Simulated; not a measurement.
# Cu2GeTe3: which shell does photoemission see at 21.2 and 150 eV? (LDA)

The valence band of Cu2GeTe3 mixes several shells. Work out by hand which one leads the spectrum's area at each photon energy.

Filled states come from the projected DOS of the program (LDA, plane waves); cross sections σ and asymmetry parameters β are those of free atoms in a Dirac–Hartree–Slater calculation. A shell's area is states × σ × angular factor, which is 1 + β·P₂(cos θ) for linear light, with θ = 0° from the polarisation and P₂ = 1.000.

**At 21.2 eV** (states counted from 11.2 eV below the zero; other shells add 0.21 to the products' sum of 69):

```
shell  filled states a cell  cross section (Mb an electron)      β  angular factor  product  share by hand (%)  share in the simulated spectrum (%)
Te 5p                 12.97                            1.38   1.91            2.91     52.2                 76                                   76
Ge 4p                  2.03                           0.733   1.89            2.89     4.29                  6                                    6
Ge 3d                  0.00                               0   0.00            1.00        0                  0                                    0
Cu 3d                 19.53                           0.796  -0.20            0.80     12.4                 18                                   18
```

**At 150 eV** (states counted from 26.9 eV below the zero; other shells add 0.61 to the products' sum of 27.6):

```
shell  filled states a cell  cross section (Mb an electron)     β  angular factor  product  share by hand (%)  share in the simulated spectrum (%)
Te 5p                 13.08                          0.0131  0.46            1.46    0.251                  1                                    1
Ge 4p                  2.42                          0.0123  1.07            2.07   0.0615                  0                                    0
Ge 3d                 10.00                           0.626  0.68            1.68     10.5                 38                                   36
Cu 3d                 19.62                           0.438  0.89            1.89     16.2                 59                                   61
```

Te 5p leads at 21.2 eV and Cu 3d at 150 eV. Between the two energies σ of Te 5p changes by a factor 0.0095 and that of Cu 3d by 0.55, so their ratio moves 58-fold in favour of the second. The simulated spectrum uses the same rule on the energy-resolved DOS, so the two share columns agree within a few points.

Only crystals where the two columns agree within 4 points and the lead is clear are worked in this form. Free-atom cross sections ignore the solid's final states, no escape depth or background enters, and the count of states a shell hangs on the projection.

Cost of the run (SCF, states at listed k-points, bands and DOS, LDA, Cu2GeTe3, 6 atoms, k-mesh 10×10×10, cutoff 420 eV, dense mesh 14×14×14): 10 min of wall time on 2 threads of Arm Neoverse N1, shared host.

[Logs are printed without paths, hosts, clocks, repeated set-up lines and the standing remarks that a program may print on its own settings, such as how far it seeks lower states.]
